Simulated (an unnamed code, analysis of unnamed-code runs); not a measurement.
# F centre in CaF2: optical absorption band, PBE, part 2 of 2

Aim: the optical absorption band of the F centre in CaF2, to be set beside the measurement. Set-up: PBE, 96-site cell, PBE lattice, 420 eV, k: the zone centre alone, difference of Kohn-Sham levels. The model is a cell of 96 host atoms with 1 F taken out. No excited state is computed here: the difference of two Kohn–Sham levels of the ground state stands in for the transition energy. The difference of two Kohn–Sham levels is the crudest estimate of an excitation energy.

unnamed code; PBE, 96-site cell, PBE lattice, 420 eV, k: the zone centre alone, difference of Kohn-Sham levels.

So far: Starting point; Relaxation, charge 0.

## 3. Ground state

Both spins' levels are needed to pick the two between which the electron moves, so the ground state is solved with empty bands.

This step: plane-wave PAW DFT, PBE; single point of a defect supercell.

ground/input.yaml reads:

```yaml
crystal:
  lattice:
    - [11.02087045, 0.0, 0.0]
    - [0.0, 11.02087045, 0.0]
    - [0.0, 0.0, 11.02087045]
  atoms:
    - { symbol: Ca, position: [4.337e-05, 4.337e-05, 4.337e-05] }
    - { symbol: Ca, position: [0.000441324, 0.25004043, 0.25004043] }
[... 3 atom lines left out ...]
    - { symbol: F, position: [0.127552256, 0.375, 0.375] }
    - { symbol: F, position: [0.375, 0.127552256, 0.375] }
    - { symbol: F, position: [0.375, 0.375, 0.127552256] }
    - { symbol: F, position: [0.124499728, 0.124499728, 0.375532346] }
[... 1 atom line left out ...]
    - { symbol: F, position: [0.375532346, 0.124499728, 0.124499728] }
[... 3 atom lines left out ...]
    - { symbol: Ca, position: [0.248080091, 0.248080091, 0.501919909] }
[... 3 atom lines left out ...]
    - { symbol: F, position: [0.375, 0.375, 0.622447744] }
[... 6 atom lines left out ...]
    - { symbol: Ca, position: [0.248080091, 0.501919909, 0.248080091] }
[... 3 atom lines left out ...]
    - { symbol: F, position: [0.375, 0.622447744, 0.375] }
[... 18 atom lines left out ...]
    - { symbol: Ca, position: [0.501919909, 0.248080091, 0.248080091] }
[... 3 atom lines left out ...]
    - { symbol: F, position: [0.622447744, 0.375, 0.375] }
[... 30 atom lines left out ...]
    - { symbol: Ca, position: [0.501919909, 0.501919909, 0.501919909] }
[... 10 atom lines left out ...]
    - { symbol: F, position: [0.875, 0.875, 0.875] }
basis:
  ecutwfc: 420
  xc_grid: 2
hamiltonian:
  xc: pbe
kpoints:
  mp_grid: { grid: [1, 1, 1] }
magnetization:
  spin_polarized: true
  initial_magnetization: 1
  spin_locking: { lock_magnetization: hard }
scf:
  occupations: { method: fermi_dirac, width: 0.01 }
  max_iter: 120
  n_extra_bands: 30
  lower_state_search: "off"
output:
  forces: true
  eigenvalues: true
  eigenstates: { localisation: true }
checkpoint:
  read: "../relax.run"
  write: "../ground.run"
  compress: false
  write_wavefunctions: true
  write_every: 100000
```

The run is started by

```sh
$ dft run input.yaml --threads 2 --pin off --max-ram 4710MiB --backend cpu --events-out ev --progress --plain --runs-dir out
```

Numbers of over 12 decimals in the logs are rounded to 6 here.

Log:

```text
[...]
Warning: the band count 411 (scf.n_extra_bands) hosts the net moment |M| = 1.0000 μB (N_el = 761) but caps the reachable moment at 2·n_bands − N_el = 61.0000 μB, below the 476 bands that the automatic rule leaves for it — a moment growing past the seed, or [...]
[...]
Crystal: 95 atoms, lattice volume = 1338.590 Å³
Basis set: ecut = 420 eV, 26145 PW (Γ), exchange–correlation on 150×150×150 points (8 copies of the dense FFT grid, shifted against one another)
Bands: 411, of which v1, the nominal top of the filled ones, is band 381 counted from 1 (380 counted from 0)
Symmetry: 24 space group operations
[...]
k-points: 1
[...]
Starting moments: Σ|m| = 1 μB on 95 of 95 sites; this step starts from the density that it was given
[...]
--- Forces (eV/Å), atoms counted from 1 ---
  atom   1  Ca     0.00024100     0.00024100     0.00024100
  atom   2  Ca    -0.00567749    -0.00459619    -0.00459619
  [... 3 atoms left out ...]
  atom   6  F      0.00522969     0.00000000     0.00000000
  atom   7  F     -0.00000000     0.00522969    -0.00000000
  atom   8  F     -0.00000000     0.00000000     0.00522969
  [... 6 atoms left out ...]
  atom  15  Ca     0.01067397     0.01067397    -0.01067397
  [... 3 atoms left out ...]
  atom  19  F     -0.00000000     0.00000000    -0.00522969
  [... 6 atoms left out ...]
  atom  26  Ca     0.01067397    -0.01067397     0.01067397
  [... 3 atoms left out ...]
  atom  30  F     -0.00000000    -0.00522969    -0.00000000
  [... 18 atoms left out ...]
  atom  49  Ca    -0.01067397     0.01067397     0.01067397
  [... 3 atoms left out ...]
  atom  53  F     -0.00522969     0.00000000     0.00000000
  [... 30 atoms left out ...]
  atom  84  Ca    -0.01067397    -0.01067397    -0.01067397
  [... 11 atoms left out ...]
  max |Σ_I F_I| component: 9.54e-18 eV/Å
--- Band table (eV) ---
[...]
[key lines of the parts left out:]
SCF converged after 2 iterations
Magnetization: 1.0000 μB (381.0000 up, 380.0000 down)
Free energy (F): -109261.733422 eV
Fermi energy:    9.086889 (↑ 9.455807, ↓ 6.306584) eV
```

Wall time 42 s (2 threads of Arm Neoverse V1, shared host); peak memory 2.8 GiB; 83 s of CPU time.

Read from the output:

- free energy: -109261.7334 eV
- total moment: 1 μB
- integral of the absolute spin density: 1.012 μB
- spin contamination: 4.60e-4

States next to the filling edge at the first k-point, on the run's own zero (eigenstates.tsv). The participation number counts the atoms that a state is spread over, of 95; bands count from 0.

| spin | band | energy (eV) | occupation | participation | largest share on | share |
| --- | --- | --- | --- | --- | --- | --- |
| down | 374 | 2.930 | 1.00 | 49.2 | F18 | 0.03 |
| down | 375 | 2.930 | 1.00 | 49.5 | F90 | 0.03 |
| down | 376 | 2.930 | 1.00 | 48.8 | F41 | 0.02 |
| down | 377 | 3.005 | 1.00 | 60.1 | F81 | 0.02 |
| down | 378 | 3.005 | 1.00 | 60.0 | F91 | 0.02 |
| down | 379 | 3.005 | 1.00 | 60.1 | F33 | 0.02 |
| down | 380 | 9.597 | 0.00 | 19.2 | Ca15 | 0.09 |
| down | 381 | 10.513 | 0.00 | 56.3 | Ca15 | 0.05 |
| down | 382 | 11.016 | 0.00 | 51.9 | Ca49 | 0.06 |
| down | 383 | 11.016 | 0.00 | 53.2 | Ca84 | 0.06 |
| down | 384 | 11.016 | 0.00 | 58.3 | Ca15 | 0.05 |
| up | 375 | 2.929 | 1.00 | 49.5 | F35 | 0.03 |
| up | 376 | 2.929 | 1.00 | 48.9 | F23 | 0.03 |
| up | 377 | 3.004 | 1.00 | 59.5 | F93 | 0.02 |
| up | 378 | 3.004 | 1.00 | 59.6 | F92 | 0.02 |
| up | 379 | 3.004 | 1.00 | 59.5 | F41 | 0.02 |
| up | 380 | 8.576 | 1.00 | 10.4 | Ca15 | 0.14 |
| up | 381 | 10.335 | 0.00 | 89.4 | Ca15 | 0.02 |
| up | 382 | 10.942 | 0.00 | 32.3 | Ca15 | 0.08 |
| up | 383 | 10.942 | 0.00 | 31.4 | Ca49 | 0.09 |
| up | 384 | 10.942 | 0.00 | 32.6 | Ca15 | 0.08 |
| up | 385 | 11.213 | 0.00 | 52.1 | Ca37 | 0.05 |

Under PBE at the zone centre alone, the highest filled state is spin up, spread over 10 of 95 atoms, and the lowest empty one, 1.02 eV above it, is spin down, spread over 19 of 95 atoms.

The atoms' spheres hold 0.21 of the 1 μB, none over 0.03 μB.

## 4. Outcome

```
difference of the two Kohn–Sham levels, taken for the vertical absorption energy : 2.37 eV
time of the whole chain                                                          : 4.9 min on 2 threads
```

**Reading.** Difference of the two Kohn–Sham levels, taken for the vertical absorption energy: computed 2.37 eV, measured 3.3 eV; 0.93 eV below the measurement. The excited 2p-like state of an F centre is diffuse and lies near the conduction band, so small cells and semilocal functionals mix it with band states. The measured peak is a vertical transition broadened by phonons.

[Logs are printed without paths, hosts, clocks, repeated set-up lines and the standing remarks that a program may print on its own settings, such as how far it seeks lower states.]

[Hosts, paths, dates, database ids (printed as entryN), source tags and the programs' standing remarks are cut or masked in the printed files.]

[For some hosts the program warned that the k-mesh of the response run may be too coarse for force constants and the static dielectric constant; such warnings are not shown here.]
